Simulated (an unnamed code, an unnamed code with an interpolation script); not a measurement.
# G0W0 band structure of PbI2 (P6_3mc), part 2 of 2

G0W0 gives levels on a mesh alone; what do the bands of PbI2 (P6_3mc) look like between the points?

unnamed code; LDA, Wannier functions and G0W0, plane waves, PAW. Known limits of the many-body steps: not at the basis limit; no spin-orbit coupling.

So far. Step 2 (LDA bands): The gap is direct, at Γ. Step 3 (Wannier functions (I:5p Pb:6p) on 12×12×4): Near the gap the model misses directly solved bands by 0.1 meV r.m.s. and by 1 meV at most in the window tested. This tests the starting bands, not the corrections carried with them.

### Step 4. G0W0 at every point of the mesh: 6×6×2 mesh, 1047 empty bands, screening to 150 eV, PAW set soft_1 files

Now the one-shot GW correction: screening in the RPA, then the self-energy of the levels asked for.

This step: G0W0 on LDA, plane waves, PAW; PAW set soft_1.

Input file input.yaml:

```yaml
crystal:
  lattice:
    - [4.557, 0.0, 0.0]
    - [-2.2785, 3.946477765, 0.0]
    - [0.0, 0.0, 13.958]
  atoms:
    - { symbol: Pb, position: [0.3333333333, 0.6666666667, 0.0] }
    - { symbol: Pb, position: [0.6666666667, 0.3333333333, 0.5] }
    - { symbol: I, position: [0.3333333333, 0.6666666667, 0.367] }
    - { symbol: I, position: [0.6666666667, 0.3333333333, 0.867] }
    - { symbol: I, position: [0.0, 0.0, 0.633] }
    - { symbol: I, position: [0.0, 0.0, 0.133] }
kpoints:
  mp_grid: { grid: [6, 6, 2] }
hamiltonian:
  xc: lda
  pseudopotentials: { kind: paw, paw: { folder: soft_1 }, xc_functional: pbe }
scf:
  occupations: { method: fixed }
gw:
  n_empty_bands: 1047
  ecut_chi: 150.0
  qp_bands: [v12, c6]
  screening: { model: contour_deformation }
```

Run with:

```sh
$ dft run input.yaml --threads 3 --pin off --max-ram 92160MiB --backend cuda --events-out ev --progress --plain --runs-dir out --devices 1 --max-vram 13GiB
```

Numbers of over 12 decimals in the logs are rounded to 6 here.

The program printed:

```text
GPUs: using 1 of 1 available (devices: 1).
[...]
GPU FFT provider: cuFFT
GPU libraries: cuBLAS 13.8.2, cuFFT 12.4.0, cuSOLVER 12.3.4
Crystal: 6 atoms, lattice volume = 251.022 Å³
Basis set: ecut = 420 eV, 4937 PW (Γ)
Bands: 58, of which v1, the nominal top of the filled ones, is band 48 counted from 1 (47 counted from 0)
Symmetry: 12 space group operations
[...]
k-points: 14 of 72
[...]
GPU buffer pool allocated for 98304 grid points (all kernels)
[...]
SCF iter   1: F=—  HF=-52635.621119 eV  |F-HF|=—  |Δ(HF+E_count)|=         —  Δρ=1.15e-2  dr2=5.57e-1  ethr=3.10e-3  ⟨swp⟩=5.1  Hψ=2680  notcnv=0  defer=86
[...]
SCF iter   7: F=-52635.509877 eV  HF=-52635.509877 eV  |F-HF|=1.86e-8  |Δ(HF+E_count)|=   5.32e-7  Δρ=4.11e-6  dr2=6.57e-8  ethr=1.04e-10  ⟨swp⟩=15.6  Hψ=4450  notcnv=0
SCF 1 converged in 7 iterations: F = -52635.509877 eV  dr2 = 6.57e-8
[...]
G₀W₀ screening: q 1/14
[... further progress lines ...]
SCF converged after 7 iterations
Free energy (F): -52635.509877 eV
[...]
Internal energy: -52635.509877 eV  (E = F + TS)
E sigma→0 (E₀):  -52635.509877 eV
Fermi energy:    4.958950 eV
[...]
--- Band table (eV; the first three rows and the last of 14) ---
  k-point 0: bands = [... 44 lower, 4.2174, 4.2213, 4.2213, 4.9590, 6.9943, 7.2452, 8.0497, 8.0497, ... 6 higher]
  k-point 1: bands = [... 44 lower, 4.1531, 4.1531, 4.6668, 4.6668, 7.1205, 7.1205, 8.0986, 8.0986, ... 6 higher]
  k-point 2: bands = [... 44 lower, 4.2786, 4.3378, 4.6215, 4.7855, 7.4713, 7.7714, 8.1702, 8.2778, ... 6 higher]
  k-point 13: bands = [... 44 lower, 3.7871, 3.7871, 4.5513, 4.5513, 8.5733, 8.5733, 8.6325, 8.6325, ... 6 higher]
--- G₀W₀: contour deformation, 7 samples at zero and on the imaginary axis and 3 off it, 72 q-points, 1047 empty bands' worth ---
  eigenvalues of the whole cell's RPA ε∞ on this k-mesh (on a slab, of 1 + 4πα/V) = 4.9046, 6.6031, 6.6031; static W/v taken at q = 0 is 0.164318
  bands read: the sum over 1095 bands ends inside a degenerate multiplet in 7 slots, whose members it reads at an even weight; the widest, k=1: bands 1095 to 1098 (counted from 1) at 1/4 each
    ik  band        ε_KS         Σx   Σc(E_QP)       V_xc       Z   E_QP_lin       E_QP  E_QP is
     0    37      3.0083   -16.3035     2.3274   -13.2839  0.7146     2.2981     2.3161  root
     0    38      3.6964   -16.2367     1.3944   -14.2109  0.7477     3.0555     3.0651  root
     0    39      3.7896   -17.0629     1.9093   -14.4629  0.7370     3.0869     3.0990  root
     0    40      3.7896   -17.0629     1.9093   -14.4629  0.7370     3.0869     3.0990  root
     0    41      3.9513   -17.0983     1.8120   -14.6062  0.7409     3.2602     3.2713  root
     0    42      3.9513   -17.0983     1.8120   -14.6062  0.7409     3.2602     3.2713  root
     0    43      4.0321   -17.3535     1.8120   -14.8258  0.7435     3.3047     3.3164  root
     0    44      4.0321   -17.3535     1.8120   -14.8258  0.7435     3.3047     3.3164  root
     0    45      4.2174   -17.2200     1.6854   -14.8865  0.7442     3.5600     3.5694  root
     0    46      4.2213   -17.4655     1.7232   -15.0342  0.7471     3.5024     3.5132  root
     0    47      4.2213   -17.4655     1.7232   -15.0342  0.7471     3.5024     3.5132  root
     0    48      4.9590   -17.2853     0.9795   -15.7028  0.7636     4.3500     4.3559  root
     0    49      6.9943    -7.5312    -3.5414   -11.5444  0.7955     7.4690     7.4661  root
     0    50      7.2452    -7.6755    -3.5104   -11.6224  0.7908     7.6843     7.6817  root
[...]
13    50      8.5733    -8.7499    -3.7386   -12.9746  0.7754     9.0636     9.0595  root
    13    51      8.6325    -8.9367    -3.7789   -13.2157  0.7735     9.1371     9.1326  root
    13    52      8.6325    -8.9367    -3.7789   -13.2157  0.7735     9.1371     9.1326  root
    13    53      9.2282    -9.4604    -3.9865   -13.9914  0.7598     9.7795     9.7727  root
    13    54      9.2282    -9.4604    -3.9865   -13.9914  0.7598     9.7795     9.7727  root
```

The job ended after 24 min (1 × NVIDIA H100 80GB HBM3 (shared by 6 runs) with 3 threads of AMD EPYC 7R13 (Zen 3), shared host; peak memory 3.6 GiB).

This step gave:

* bands summed: 1095
* RPA ε∞ on this mesh (eigenvalues): 4.905, 6.603, 6.603
* plane waves in the screening matrix: 1065
* q-points in the mesh: 72
* G0W0 gap on the mesh: 3.110 eV
* k of the valence top: 0, 0, 0
* k of the conduction bottom: 0, 0, 0
* starting gap on the mesh: 2.035 eV
* Z at the valence top: 0.7636
* Z at the conduction bottom: 0.7955
* least direct G0W0 gap on the computed points: 3.110 eV

The gap on the mesh goes from 2.04 eV to 3.11 eV, a correction of +1.07 eV. Between the two edge states, bare exchange in place of the xc potential would open the gap by 5.60 eV, and correlation takes back 4.52 eV.

### Step 5. Interpolating the corrections

A script adds the corrections, carried to the Wannier functions and back, to the LDA levels, along the path and on a 13×13×4 mesh.

```
G0W0 gap over the zone     : 3.11 eV
valence top at             : Γ
conduction bottom at       : Γ
starting gap over the zone : 2.035 eV
least direct G0W0 gap      : 3.110 eV
G0W0 gap on the mesh       : 3.110 eV
valence width, start       : 3.335 eV
valence width, G0W0        : 3.346 eV
gap by a rigid shift       : 3.110 eV
```

Levels solved directly plus the interpolated quasiparticle correction. Limits: finite bands, cutoff and mesh; no spin-orbit coupling. Quasiparticle bands along the path, in eV, zero at the valence-band top of each set:

```
    point  band 45  band 46  band 47  band 48  band 49
        Γ    -0.84    -0.84    -0.79     0.00     3.11
  halfway    -0.85    -0.80    -0.56    -0.20     3.59
        M    -1.11    -0.99    -0.88    -0.73     3.77
  halfway    -1.07    -0.99    -0.54    -0.51     4.35
        K    -1.49    -0.87    -0.31    -0.31     4.29
  halfway    -1.15    -0.81    -0.49    -0.17     4.22
        Γ    -0.84    -0.84    -0.79     0.00     3.11
  halfway    -0.86    -0.86    -0.59    -0.08     3.14
        A    -0.91    -0.91    -0.30    -0.30     3.21
  halfway    -0.95    -0.95    -0.44    -0.44     3.91
        L    -1.06    -1.06    -0.65    -0.65     3.92
  halfway    -1.18    -1.18    -0.44    -0.44     4.34
        H    -1.28    -1.28    -0.45    -0.45     4.72
  halfway    -0.83    -0.83    -0.33    -0.33     4.14
        A    -0.91    -0.91    -0.30    -0.30     3.21
jump to L    -1.06    -1.06    -0.65    -0.65     3.92
  halfway    -1.21    -0.93    -0.87    -0.61     3.80
        M    -1.11    -0.99    -0.88    -0.73     3.77
jump to H    -1.28    -1.28    -0.45    -0.45     4.72
  halfway    -1.39    -0.99    -0.37    -0.37     4.43
        K    -1.49    -0.87    -0.31    -0.31     4.29
```

The same for LDA:

```
point  band 45  band 46  band 47  band 48  band 49
    Γ    -0.74    -0.74    -0.74     0.00     2.04
    M    -1.05    -0.90    -0.77    -0.68     2.71
    K    -1.38    -0.76    -0.27    -0.27     3.20
    Γ    -0.74    -0.74    -0.74     0.00     2.04
    A    -0.81    -0.81    -0.29    -0.29     2.16
    L    -0.94    -0.94    -0.58    -0.58     2.86
    H    -1.17    -1.17    -0.41    -0.41     3.61
    A    -0.81    -0.81    -0.29    -0.29     2.16
    L    -0.94    -0.94    -0.58    -0.58     2.86
    M    -1.05    -0.90    -0.77    -0.68     2.71
    H    -1.17    -1.17    -0.41    -0.41     3.61
    K    -1.38    -0.76    -0.27    -0.27     3.20
```

Minima of the lowest conduction band, from levels solved directly at the displaced points, plus the interpolated correction; masses are left empty at degenerate points, on flat bands and where the interpolated correction rules the curvature; G0W0 masses are rough. Conduction valleys, by row:

```
point  k (reciprocal lattice)  valleys in the zone  G0W0 level above the valence top (eV)  LDA level above the valence top (eV)  G0W0 principal masses (m_e)  LDA principal masses (m_e)
    Γ       0.000 0.000 0.000                    1                                   3.11                                 2.035            0.235 0.235 1.612           0.224 0.224 1.214
    -      0.220 0.000 -0.000                    6                                  3.578                                 2.505            0.220 0.511 1.011           0.219 0.508 1.077
    K       0.333 0.333 0.000                    2                                  4.288                                 3.197            0.317 2.332 2.387           0.327 1.808 1.809
```

Second differences of levels solved directly at the displaced points, plus the interpolated correction, at the quasiparticle band edges; no spin-orbit coupling; left empty where the band is flat or the interpolated correction rules the curvature. Effective masses, by row:

```
 carrier  point  Cartesian direction  band  LDA mass (m_e)  G0W0 mass (m_e)
    hole      Γ                  100    48           1.078            1.063
    hole      Γ                  010    48           1.076            1.062
    hole      Γ                  001    48           0.582            0.595
    hole      Γ                  110    48           1.078            1.064
    hole      Γ                  111    48           0.839            0.842
electron      Γ                  100    49           0.222            0.233
electron      Γ                  010    49           0.222            0.234
electron      Γ                  110    49           0.222            0.233
electron      Γ                  111    49           0.305            0.327
```

The density of states has structure finer than the step of the table below, so its rows give means over 0.25 eV, whole bins alone (the curve runs from -4 to 4.2 eV). Peaks (eV: height): G0W0 -2.100: 9.40, -1.000: 11.7, -0.400: 7.64; LDA -2.100: 9.27, -0.900: 12.0, -0.400: 8.39, 3.600: 10.2.

Wannier model on a dense mesh, Gaussian width 0.15 eV. Limits: finite bands, cutoff and mesh; no spin-orbit coupling. The density of states by energy, zero at the valence-band top of each set; means over each step; values in states/eV/cell:

```
energy (eV)     G0W0      LDA
      -3.75  0.00292  0.00188
      -3.50    0.436    0.330
      -3.25     3.61     3.06
      -3.00     5.57     5.35
      -2.75     5.13     4.74
      -2.50     6.99     6.17
      -2.25     8.92     8.26
      -2.00     8.14     8.64
      -1.75     6.78     6.44
      -1.50     9.01     7.85
      -1.25     9.96     9.47
      -1.00     10.9     11.1
      -0.75     7.15     9.38
      -0.50     7.09     7.65
      -0.25     5.26     6.22
       0.00    0.989     1.29
       0.25   0.0194   0.0248
       0.50   3.7e-5   4.1e-5
       0.75        0        0
       1.00        0        0
       1.25        0        0
       1.50        0        0
       1.75        0  0.00257
       2.00        0   0.0708
       2.25        0    0.423
       2.50        0     1.36
       2.75   6.6e-4     3.20
       3.00   0.0377     5.57
       3.25    0.317     7.53
       3.50    0.978     8.58
       3.75     2.67     9.09
       4.00     4.42     7.49
```

Corrections by starting level (eV, on the run's own energy scale, so only their differences matter):

```
start  correction
-3.33       −0.61
-2.82       −0.65
-2.42       −0.66
-2.10       −0.69
-1.61       −0.68
-1.38       −0.72
-1.11       −0.69
-0.94       −0.72
-0.76       −0.71
-0.54       −0.65
-0.23       −0.63
 2.04       +0.47
 2.89       +0.46
 3.22       +0.48
 3.60       +0.51
 3.88       +0.52
 4.27       +0.54
```

### Step 6. LDA+SOC bands, for comparison

Spin-orbit coupling can split or shift the edges; a non-collinear run measures by how much.

This step: DFT, LDA with spin-orbit coupling, plane waves, PAW; PAW set soft_1.

Input file input.yaml:

```yaml
crystal:
  lattice:
    - [4.557, 0.0, 0.0]
    - [-2.2785, 3.946477765, 0.0]
    - [0.0, 0.0, 13.958]
  atoms:
    - { symbol: Pb, position: [0.3333333333, 0.6666666667, 0.0] }
    - { symbol: Pb, position: [0.6666666667, 0.3333333333, 0.5] }
    - { symbol: I, position: [0.3333333333, 0.6666666667, 0.367] }
    - { symbol: I, position: [0.6666666667, 0.3333333333, 0.867] }
    - { symbol: I, position: [0.0, 0.0, 0.633] }
    - { symbol: I, position: [0.0, 0.0, 0.133] }
kpoints:
  mp_grid: { grid: [6, 6, 2] }
  band_path:
    path:
      - [[0.0, 0.0, 0.0], [0.5, 0.0, 0.0], [0.33333333, 0.33333333, 0.0], [0.0, 0.0, 0.0], [0.0, 0.0, 0.5], [0.5, 0.0, 0.5], [0.33333333, 0.33333333, 0.5], [0.0, 0.0, 0.5]]
      - [[0.5, 0.0, 0.5], [0.5, 0.0, 0.0]]
      - [[0.33333333, 0.33333333, 0.5], [0.33333333, 0.33333333, 0.0]]
    npoints: 10
hamiltonian:
  xc: lda
  pseudopotentials: { kind: paw_fr, paw: { folder: soft_1 }, xc_functional: pbe }
scf:
  occupations: { method: fermi_dirac, width: 0.02 }
  n_extra_bands: 12
magnetization:
  noncollinear: true
  spin_orbit: true
output:
  eigenvalues: true
  forces: true
  stress: true
```

The program printed:

```text
[...]
GPUs: using 1 of 1 available (devices: 1).
[...]
non-collinear run that drives no moment, with spin-orbit: no starting moment large enough to seed its density (crystal.atoms[].spin), no starting occupations that ask for one, no magnetisation constraint and no magnetic field, so the semilocal B_xc is pinned to zero
[...]
GPU FFT provider: cuFFT
GPU libraries: cuBLAS 13.8.2, cuFFT 12.4.0, cuSOLVER 12.3.4
Crystal: 6 atoms, lattice volume = 251.022 Å³
Basis set: ecut = 420 eV, 4937 PW (Γ)
Bands: 108, of which v1, the nominal top of the filled ones, is band 96 counted from 1 (95 counted from 0)
Symmetry: 12 space group operations + 12 with time reversal
[...]
k-points: 14 of 72
Projection manifold: j_resolved (fully-relativistic pseudo-atomic orbitals)
[...]
GPU buffer pool allocated for 98304 grid points (all kernels)
[...]
SCF iter   1: F=—  HF=-52720.855533 eV  |F-HF|=—  |Δ(HF+E_count)|=         —  Δρ=1.19e-2  dr2=7.80e-1  dr2_m=0.00e0 (ungated)  ethr=3.10e-3  |M|=0.00e0 ∫|m|=0.00e0 μB  |m|>n=0.0e0 m-floor=0.0e0 τ_xc=0.0e0  β_m=0.30  ⟨swp⟩=7.4  Hψ=7650  notcnv=0
[...]
spin=Noncollinear: Resta preconditioning applied to the charge; magnetization (m_x, m_y, m_z) channels mix plain (no charge-response kernel on spin).
[...]
Absolute magnetization: 0.0000 μB (∫|m|)
  site 0: m = (+0.0000, +0.0000, +0.0000) μB, |m| = 0.0000 μB  (R = 1.33 Å)
  site 1: m = (+0.0000, +0.0000, +0.0000) μB, |m| = 0.0000 μB  (R = 1.33 Å)
  site 2: m = (+0.0000, +0.0000, +0.0000) μB, |m| = 0.0000 μB  (R = 1.33 Å)
  site 3: m = (+0.0000, +0.0000, +0.0000) μB, |m| = 0.0000 μB  (R = 1.33 Å)
  site 4: m = (+0.0000, +0.0000, +0.0000) μB, |m| = 0.0000 μB  (R = 1.33 Å)
  site 5: m = (+0.0000, +0.0000, +0.0000) μB, |m| = 0.0000 μB  (R = 1.33 Å)
Free energy (F): -52720.681667 eV
[...]
Internal energy: -52720.681667 eV  (E = F + TS)
E sigma→0 (E₀):  -52720.681667 eV
Fermi energy:    5.756237 eV
[...]
--- Forces (eV/Å), atoms counted from 1 ---
  atom   1  Pb     0.00000000    -0.00000000    -0.00012352
  atom   2  Pb     0.00000000     0.00000000    -0.00012352
  atom   3  I      0.00000000     0.00000000     0.07535218
  atom   4  I      0.00000000    -0.00000000     0.07535218
  atom   5  I      0.00000000    -0.00000000    -0.07522595
  atom   6  I     -0.00000000     0.00000000    -0.07522595
  max |Σ_I F_I| component: 5.41e-6 eV/Å
--- Stress (GPa, compression-positive) ---
       -1.225953       0.000000      -0.000000
        0.000000      -1.225953      -0.000000
       -0.000000      -0.000000      -1.016539
  P = ⅓ Tr σ = -1.1561 GPa (-11.561 kbar)
--- Band table (eV; the first three rows and the last of 14) ---
  k-point 0: bands = [... 92 lower, 4.5345, 4.5345, 5.1204, 5.1204, 6.3926, 6.3926, 6.5568, 6.5568, ... 8 higher]
  k-point 1: bands = [... 92 lower, 4.8631, 4.8631, 4.8631, 4.8631, 6.4797, 6.4797, 6.4797, 6.4797, ... 8 higher]
  k-point 2: bands = [... 92 lower, 4.7605, 4.7848, 4.8920, 4.9328, 6.8545, 6.8883, 7.0967, 7.1569, ... 8 higher]
  k-point 13: bands = [... 92 lower, 4.6133, 4.6133, 4.6177, 4.6177, 7.9574, 7.9574, 7.9813, 7.9813, ... 8 higher]
[key lines of the parts left out:]
SCF converged after 9 iterations
Magnetization: |M| = 0.0000 μB,  M = (+0.0000, +0.0000, +0.0000) μB
```

It took 33 s on 1 × NVIDIA H100 80GB HBM3 (shared by 6 runs) with 3 threads; peak memory 2.7 GiB.

This step gave:

* pressure: -1.156 GPa
* filled bands: 96
* gap: 1.272 eV
* valence top at: Γ
* conduction bottom at: Γ
* least direct gap: 1.272 eV

The gap stands −0.76 eV against LDA.

The electronic bands at the labelled points (eV, zero at the top of the highest nominally filled band):

```
    point  band 93  band 94  band 95  band 96  band 97  band 98  band 99  band 100
        Γ    -0.59    -0.59     0.00     0.00     1.27     1.27     1.44      1.44
  halfway    -0.47    -0.46    -0.26    -0.20     1.90     1.95     2.26      2.36
        M    -0.79    -0.79    -0.61    -0.61     2.22     2.22     2.49      2.49
  halfway    -0.64    -0.59    -0.54    -0.43     2.52     2.64     2.64      2.75
        K    -0.56    -0.39    -0.39    -0.19     2.55     2.68     2.68      3.04
  halfway    -0.56    -0.49    -0.27    -0.18     2.21     2.27     2.47      2.52
        Γ    -0.59    -0.59     0.00     0.00     1.27     1.27     1.44      1.44
  halfway    -0.49    -0.49    -0.07    -0.07     1.30     1.30     1.41      1.41
        A    -0.26    -0.26    -0.26    -0.26     1.36     1.36     1.36      1.36
  halfway    -0.44    -0.44    -0.43    -0.43     2.15     2.15     2.16      2.16
        L    -0.57    -0.57    -0.57    -0.57     2.32     2.32     2.32      2.32
  halfway    -0.54    -0.54    -0.43    -0.43     2.50     2.50     2.78      2.78
        H    -0.51    -0.51    -0.50    -0.50     2.84     2.84     2.86      2.86
  halfway    -0.41    -0.41    -0.34    -0.34     2.16     2.16     2.54      2.54
        A    -0.26    -0.26    -0.26    -0.26     1.36     1.36     1.36      1.36
jump to L    -0.57    -0.57    -0.57    -0.57     2.32     2.32     2.32      2.32
  halfway    -0.74    -0.74    -0.54    -0.54     2.24     2.24     2.44      2.44
        M    -0.79    -0.79    -0.61    -0.61     2.22     2.22     2.49      2.49
jump to H    -0.51    -0.51    -0.50    -0.50     2.84     2.84     2.86      2.86
  halfway    -0.58    -0.45    -0.45    -0.30     2.64     2.76     2.76      2.99
        K    -0.56    -0.39    -0.39    -0.19     2.55     2.68     2.68      3.04
```

### Step 7. Results

| Quantity | Value |
| --- | --- |
| LDA gap | 2.04 eV |
| G0W0 gap over the zone | 3.11 eV, direct |
| least direct G0W0 gap, in the model | 3.11 eV |
| with the spin-orbit change | 2.35 eV |
| GW settings | 6×6×2 mesh, 1047 empty bands, screening to 150 eV, PAW set soft_1 files |
| known limits | not at the basis limit; no spin-orbit coupling |

In words: The Wannier model follows the LDA bands to under 1 meV r.m.s. near the gap. The G0W0 gap over the zone is 3.11 eV, direct, from Γ to Γ; on the mesh alone it is 3.11 eV, nearly the same. The valence width in the model goes from 3.33 eV to 3.35 eV. At the band edge the lightest electron mass is 0.22 m_e at the start and 0.23 m_e in G0W0; the G0W0 masses rest on corrections from the 6×6×2 mesh alone and are rough. With a spin-orbit change this large the edge states differ, so these masses aren't the crystal's. LDA+SOC gives a gap of 1.27 eV on the same path, a spin-orbit change of −0.76 eV that would bring the G0W0 gap to 2.35 eV. Bands and cutoff are finite, so the gap is not at the basis limit. The miss can reach some tenths of an eV and take either sign; the mesh is an error of its own. Above the frozen window of the model the interpolated levels need not meet the computed ones, even at points of the mesh. Where an edge is built on 6p states of lead, bismuth or thallium, scalar-relativistic gaps usually stand too wide, by a few tenths to over one eV.

[Paths, hosts, dates, memory and timing lines, banners, echoed tables and standing remarks are left out of the program output.]

[Logs are printed without paths, hosts, clocks, repeated set-up lines and the standing remarks that a program may print on its own settings, such as how far it seeks lower states.]

[Runs of the session that timed out or met a known fault of the program may be left out.]

[Hosts, paths, dates, database ids (printed as entryN), source tags and the programs' standing remarks are cut or masked in the printed files.]
